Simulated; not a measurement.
# Effective band structure of LaAl2 after a short run at 300 K, part 3 of 3

Aim: the bands of LaAl2 after a short run at 300 K unfolded onto the small cell's zone, to see what atomic motion does to them. Spin–orbit coupling is left out of the bands unless a step names it.

DFT, LDA+U, plane-wave PAW, default files, scalar-relativistic.

So far. Step 3 (Unfolding onto the small cell): At the Fermi level the DOS is 18.95 states/eV a cell, and on the broadened curves La 5d holds 51 % of the total there.

### 4. The host crystal

System of this step: LaAl2. Symmetry: Fd-3m, No. 227, cubic system. Conventional cell: a = 8.129 Å, b = 8.129 Å, c = 8.129 Å, α = 90.00°, β = 90.00°, γ = 90.00°. Nearest to La lie 12 Al at 3.37 Å and 4 La at 3.52 Å. Al has 6 Al at 2.87 Å and 6 La at 3.37 Å nearest. Farther neighbours are not listed.

The perfect host is the reference for the supercell.

Input file input.yaml:

```yaml
crystal:
  lattice:
    - [0.0, 4.0644642176, 4.0644642176]
    - [4.0644642176, 0.0, 4.0644642176]
    - [4.0644642176, 4.0644642176, 0.0]
  atoms:
    - { symbol: La, position: [0.75, 0.75, 0.75] }
    - { symbol: La, position: [0.5, 0.5, 0.5] }
    - { symbol: Al, position: [0.125, 0.125, 0.625] }
    - { symbol: Al, position: [0.125, 0.625, 0.125] }
    - { symbol: Al, position: [0.625, 0.125, 0.125] }
    - { symbol: Al, position: [0.125, 0.125, 0.125] }
kpoints:
  mp_grid: { grid: [8, 8, 8] }
  band_path:
    path:
      - [[0.0, 0.0, 0.0], [0.5, 0.0, 0.5], [0.625, 0.25, 0.625]]
      - [[0.375, 0.375, 0.75], [0.0, 0.0, 0.0], [0.5, 0.5, 0.5], [0.5, 0.25, 0.75], [0.5, 0.0, 0.5]]
    npoints: 11
scf:
  occupations: { method: fermi_dirac, width: 0.05 }
  n_extra_bands: 12
hamiltonian:
  xc: lda
  pseudopotentials: { kind: paw }
  hubbard: [{ species: La, l: f, u_eff: 6 }]
output:
  forces: true
  stress: true
  dos:
    projected: true
    de: 0.05
    e_range: [-30, 12]
    nscf_kmesh: { grid: [12, 12, 12] }
  fatbands: true
```

Started as:

```bash
> dft run input.yaml --threads 4 --pin off --max-ram 10240MiB --backend cpu --events-out ev --progress --plain --runs-dir out
```

Numbers of over 12 decimals in the logs are rounded to 6 here.

The log of the run:

```text
[...]
Crystal: 6 atoms, lattice volume = 134.289 Å³
Basis set: ecut = 420 eV, 2685 PW (Γ)
Bands: 29, of which v1, the nominal top of the filled ones, is band 17 counted from 1 (16 counted from 0)
Symmetry: 48 space group operations
[...]
k-points: 29 of 512
[...]
SCF iter   1: F=—  HF=-14206.611394 eV  |F-HF|=—  |Δ(HF+E_count)|=         —  Δρ=2.26e-2  dr2=1.08e0  ethr=3.10e-3  ⟨swp⟩=8.4  Hψ=4790  notcnv=0  defer=28
[...]
SCF iter   7: F=-14206.128351 eV  HF=-14206.128351 eV  |F-HF|=1.20e-10  |Δ(HF+E_count)|=   2.57e-8  Δρ=1.68e-6  dr2=2.79e-9  ethr=2.94e-10  ⟨swp⟩=17.3  Hψ=5867  notcnv=0
SCF 1 converged in 7 iterations: F = -14206.128351 eV  dr2 = 2.79e-9
[...]
SCF converged after 7 iterations
Free energy (F): -14206.128351 eV
[...]
Internal energy: -14206.094205 eV  (E = F + TS)
E sigma→0 (E₀):  -14206.111278 eV
Entropy (-TS):   -0.034146 eV (-5.691 meV/atom)
Fermi energy:    9.716818 eV
[...]
--- Stress (GPa, compression-positive) ---
       -2.193662      -0.000000       0.000000
       -0.000000      -2.193662       0.000000
        0.000000       0.000000      -2.193662
  P = ⅓ Tr σ = -2.1937 GPa (-21.937 kbar)
--- Band table (eV; the first three rows and the last of 29) ---
  k-point 0: bands = [... 13 lower, 7.3092, 7.3092, 7.7345, 7.7345, 7.7345, 11.2395, 12.3525, 12.3525, ... 8 higher]
  k-point 1: bands = [... 13 lower, 7.6969, 7.6969, 7.9049, 7.9049, 7.9350, 11.5727, 12.2545, 12.2545, ... 8 higher]
  k-point 2: bands = [... 13 lower, 7.8692, 7.8692, 8.6729, 8.6729, 9.0445, 11.3515, 11.9789, 11.9789, ... 8 higher]
  k-point 28: bands = [... 13 lower, 7.9128, 8.8174, 8.8174, 9.8239, 9.8239, 10.6552, 10.6552, 11.6049, ... 8 higher]
Occupation matrices written to <dir>
```

Elapsed: 6.2 s, on 4 threads of INTEL XEON PLATINUM 8581C at 2.10GHz (Emerald Rapids), shared host; peak memory 0.72 GiB; 23 s of CPU time.

This step gave:

* free energy: -14206.1284 eV
* energy at zero smearing: -14206.1113 eV
* smearing term TS: 0.03415 eV
* Fermi energy: 9.717 eV
* symmetry operations: 48
* pressure: -2.194 GPa
* share of occupied states in no projected shell: 0.0033 of the occupied states in the window
* DOS at the Fermi level: 4.910 states/eV/cell

The electronic bands at the labelled points (eV, zero at the Fermi level; # counts the bands kept):

| point | #5 | #6 | #7 | #8 | #9 | #10 | #11 | #12 |
| --- | --- | --- | --- | --- | --- | --- | --- | --- |
| Γ | -2.94 | -2.41 | -2.41 | -1.98 | -1.98 | -1.98 | 1.52 | 2.64 |
| 0.55 of the way | -2.99 | -2.20 | -1.81 | -1.01 | -1.01 | -0.20 | 1.63 | 2.31 |
| X | -2.65 | -2.65 | -0.42 | -0.42 | 0.39 | 0.39 | 0.56 | 0.56 |
| 0.45 of the way | -2.55 | -2.25 | -0.63 | -0.28 | -0.08 | 0.36 | 0.44 | 0.73 |
| U | -2.21 | -1.46 | -1.06 | -0.86 | 0.06 | 0.48 | 0.72 | 0.89 |
| jump to K | -2.21 | -1.46 | -1.06 | -0.86 | 0.06 | 0.48 | 0.72 | 0.89 |
| 0.45 of the way | -2.13 | -1.77 | -1.59 | -1.31 | -0.28 | 0.00 | 1.14 | 1.83 |
| Γ | -2.94 | -2.41 | -2.41 | -1.98 | -1.98 | -1.98 | 1.52 | 2.64 |
| 0.45 of the way | -2.76 | -1.88 | -1.88 | -1.20 | -1.20 | -0.89 | 1.77 | 2.32 |
| L | -2.78 | -1.63 | -1.63 | -0.14 | 0.10 | 0.10 | 1.72 | 1.72 |
| 0.45 of the way | -1.98 | -1.61 | -1.47 | -0.72 | 0.10 | 0.53 | 0.79 | 1.50 |
| W | -1.80 | -1.80 | -0.90 | -0.90 | 0.11 | 0.11 | 0.94 | 0.94 |
| 0.45 of the way | -2.12 | -2.12 | -0.64 | -0.64 | 0.08 | 0.08 | 0.67 | 0.67 |
| X | -2.65 | -2.65 | -0.42 | -0.42 | 0.39 | 0.39 | 0.56 | 0.56 |

Of the projections kept (La s, La d, La f, Al s, Al p, not projected), the largest for each band there; the rest of the weight can lie on other orbitals:

| point | #5 | #6 | #7 | #8 | #9 | #10 | #11 | #12 |
| --- | --- | --- | --- | --- | --- | --- | --- | --- |
| Γ | Al s 0.63 | La d 0.60 | La d 0.60 | Al p 0.67 | Al p 0.67 | Al p 0.67 | La s 0.50 | La d 0.60 |
| X | Al p 0.60 | Al p 0.60 | La d 0.59 | La d 0.59 | La d 0.90 | La d 0.90 | La d 0.52 | La d 0.52 |
| U | Al p 0.63 | Al p 0.52 | Al p 0.50 | Al p 0.55 | Al p 0.48 | La d 0.78 | La d 0.82 | La d 0.44 |
| K | Al p 0.63 | Al p 0.52 | Al p 0.50 | Al p 0.55 | Al p 0.48 | La d 0.78 | La d 0.82 | La d 0.44 |
| Γ | Al s 0.63 | La d 0.60 | La d 0.60 | Al p 0.67 | Al p 0.67 | Al p 0.67 | La s 0.50 | La d 0.60 |
| L | Al p 0.83 | Al p 0.57 | Al p 0.57 | La d 0.76 | Al p 0.49 | Al p 0.49 | La d 0.41 | La d 0.41 |

Maxima picked by a test of local sharpness, so broad peaks and shoulders can be missing; peaks within 0.45 eV of a curve's cut are left out. Valence peaks, by row:

| photon energy (eV) | binding energy (eV) | height (% of the maximum within 13 eV) | main shell | its share (%) |
| --- | --- | --- | --- | --- |
| 21.2 | 7.05 | 11.15 | La 5d | 75.4 |
| 21.2 | 6.25 | 14.19 | La 5d | 83.87 |
| 21.2 | 3.8 | 55.89 | La 5d | 89.62 |
| 21.2 | 1.6 | 100 | La 5d | 96.96 |
| 21.2 | 0.75 | 91.93 | La 5d | 97.17 |
| 21.2 | 0.15 | 73.78 | La 5d | 97.78 |
| 60 | 16.35 | 106.5 | La 5p | 96.17 |
| 60 | 7.15 | 27.6 | Al 3s | 57.61 |
| 60 | 6.25 | 27.65 | Al 3s | 43.52 |
| 60 | 3.8 | 74.97 | Al 3s | 41.66 |
| 60 | 1.6 | 100 | Al 3p | 45.65 |
| 60 | 0.75 | 80.24 | La 5d | 47.49 |
| 60 | 0.15 | 57.28 | La 5d | 53.73 |
| 1487 | 16.3 | 555.1 | La 5p | 99.36 |
| 1487 | 7.15 | 30.58 | Al 3s | 62.95 |
| 1487 | 6.25 | 28.89 | Al 3s | 50.44 |
| 1487 | 3.8 | 87.77 | La 5d | 48.39 |
| 1487 | 1.6 | 100 | La 5d | 82.21 |
| 1487 | 0.75 | 93.04 | La 5d | 81.41 |
| 1487 | 0.15 | 71.93 | La 5d | 85.05 |
| 2984 | 16.3 | 946.8 | La 5p | 99.59 |
| 2984 | 7.15 | 36.96 | Al 3s | 63.5 |
| 2984 | 6.25 | 33.41 | Al 3s | 53.17 |
| 2984 | 3.8 | 97.63 | Al 3s | 47.22 |
| 2984 | 1.6 | 100 | La 5d | 82.89 |
| 2984 | 0.75 | 94.3 | La 5d | 80.98 |
| 2984 | 0.15 | 72.91 | La 5d | 84.6 |
| 5415 | 16.3 | 1355 | La 5p | 99.7 |
| 5415 | 7.15 | 42.09 | Al 3s | 63.51 |
| 5415 | 6.25 | 36.18 | Al 3s | 55.93 |
| 5415 | 3.8 | 100 | Al 3s | 52.51 |
| 5415 | 1.6 | 88.3 | La 5d | 77.78 |
| 5415 | 0.75 | 83.98 | La 5d | 75.35 |
| 5415 | 0.15 | 64.32 | La 5d | 79.46 |

The spectra weight each projected shell by its atomic cross section (Dirac–Hartree–Slater) and angular factor, for linear light with the analyser at 30° from the polarisation. Broadening, on top of any smearing of the DOS itself: a Gaussian of 0.1 eV and a Lorentzian of 0.1 eV plus 0.05 times the binding energy (full widths), Fermi edge at 77 K. Curves are cut 10 eV under the photon energy, above any shell that the free atom's threshold puts out of reach, or at the lower edge of the window: 11.2 eV at 21.2 eV, 18.6 eV at 60 eV, 18.6 eV at 1486.7 eV, 18.6 eV at 2984.3 eV and 18.6 eV at 5414.7 eV. Dipole terms alone, which is rough above 3 keV; no background, satellites or final-state effects.

Share of each shell in the spectrum's area (%), by photon energy:

| shell | 21.2 eV | 60 eV | 1486.7 eV | 2984.3 eV | 5414.7 eV |
| --- | --- | --- | --- | --- | --- |
| La 5p | 0.0 | 41.4 | 78.2 | 85.2 | 89.4 |
| La 5d | 93.1 | 19.2 | 13.4 | 8.6 | 5.2 |
| La 4f | 0.2 | 3.6 | 0.4 | 0.1 | 0.0 |
| Al 3s | 4.4 | 14.2 | 6.0 | 4.7 | 3.9 |
| Al 3p | 1.7 | 21.1 | 1.1 | 0.4 | 0.2 |

At the Fermi level the DOS is 4.91 states/eV a cell, and on the broadened curves La 5d holds 50 % of the total there.

### 5. Results

| Item | Value |
| --- | --- |
| least gap of the main run, on its meshes and path | under 0.05 eV or none |
| weight of the stored levels near the edges (6 eV each way at most) held by levels of under half a state | 44 %, in 24.9 levels a point |
| strongest listed peak within 13 eV of the zero, at 1486.7 eV | 1.6 eV binding, mostly La 5d |
| strongest listed peak within 13 eV of the zero, at 21.2 eV | 0.6 eV binding, mostly La 5d |

In LaAl2 after a short run at 300 K, 29 % of the unfolded weight of the stored levels near the edges (6 eV each way at most) lies in levels of weight 0.8 or more, which follow one band of the small cell, and 44 % in levels under 0.5 (counting the strongest levels, 40 or so a point); close or degenerate levels can share a band's weight without a visible splitting, and the cell has no clear gap on its mesh. At 21.2 eV the valence spectrum has its highest listed peaks within 10.8 eV at 0.6 eV (La 5d), 1.6 eV (La 5d) and 3.8 eV (La 5d). At 1486.7 eV the valence spectrum has its highest listed peaks within 13 eV at 0.7 eV (La 5d), 1.6 eV (La 5d), 3.8 eV (mixed, La 5d leading), 6.3 eV (Al 3s) and 7.1 eV (Al 3s), and the deeper La 5p line at 16.5 eV is higher still (without the spin–orbit splitting that a measurement shows). The shell named is the one with most of the intensity, cross sections included, not always the one with most states there. The structure comes from a computed Materials Project entry, not from a measurement. Spin–orbit coupling is left out, which matters for the heavy atoms here. Point labels of the unfolded spectra are those of the small cell's ideal zone; band tables of other cells use their own zones, and a strained cell shifts the points a little. One cell of 24 atoms and one direction of each star were sampled; over many such cells the split levels would merge into broadened bands.

[Logs are printed without paths, hosts, clocks, repeated set-up lines and the standing remarks that a program may print on its own settings, such as how far it seeks lower states.]

[Hosts, paths, dates, database ids (printed as entryN), source tags and the programs' standing remarks are cut or masked in the printed files.]

[Maps of the electrostatic potential energy from the program leave out the sawtooth potential of an applied field or a dipole correction, so their vacuum need not be flat; work functions include it.]
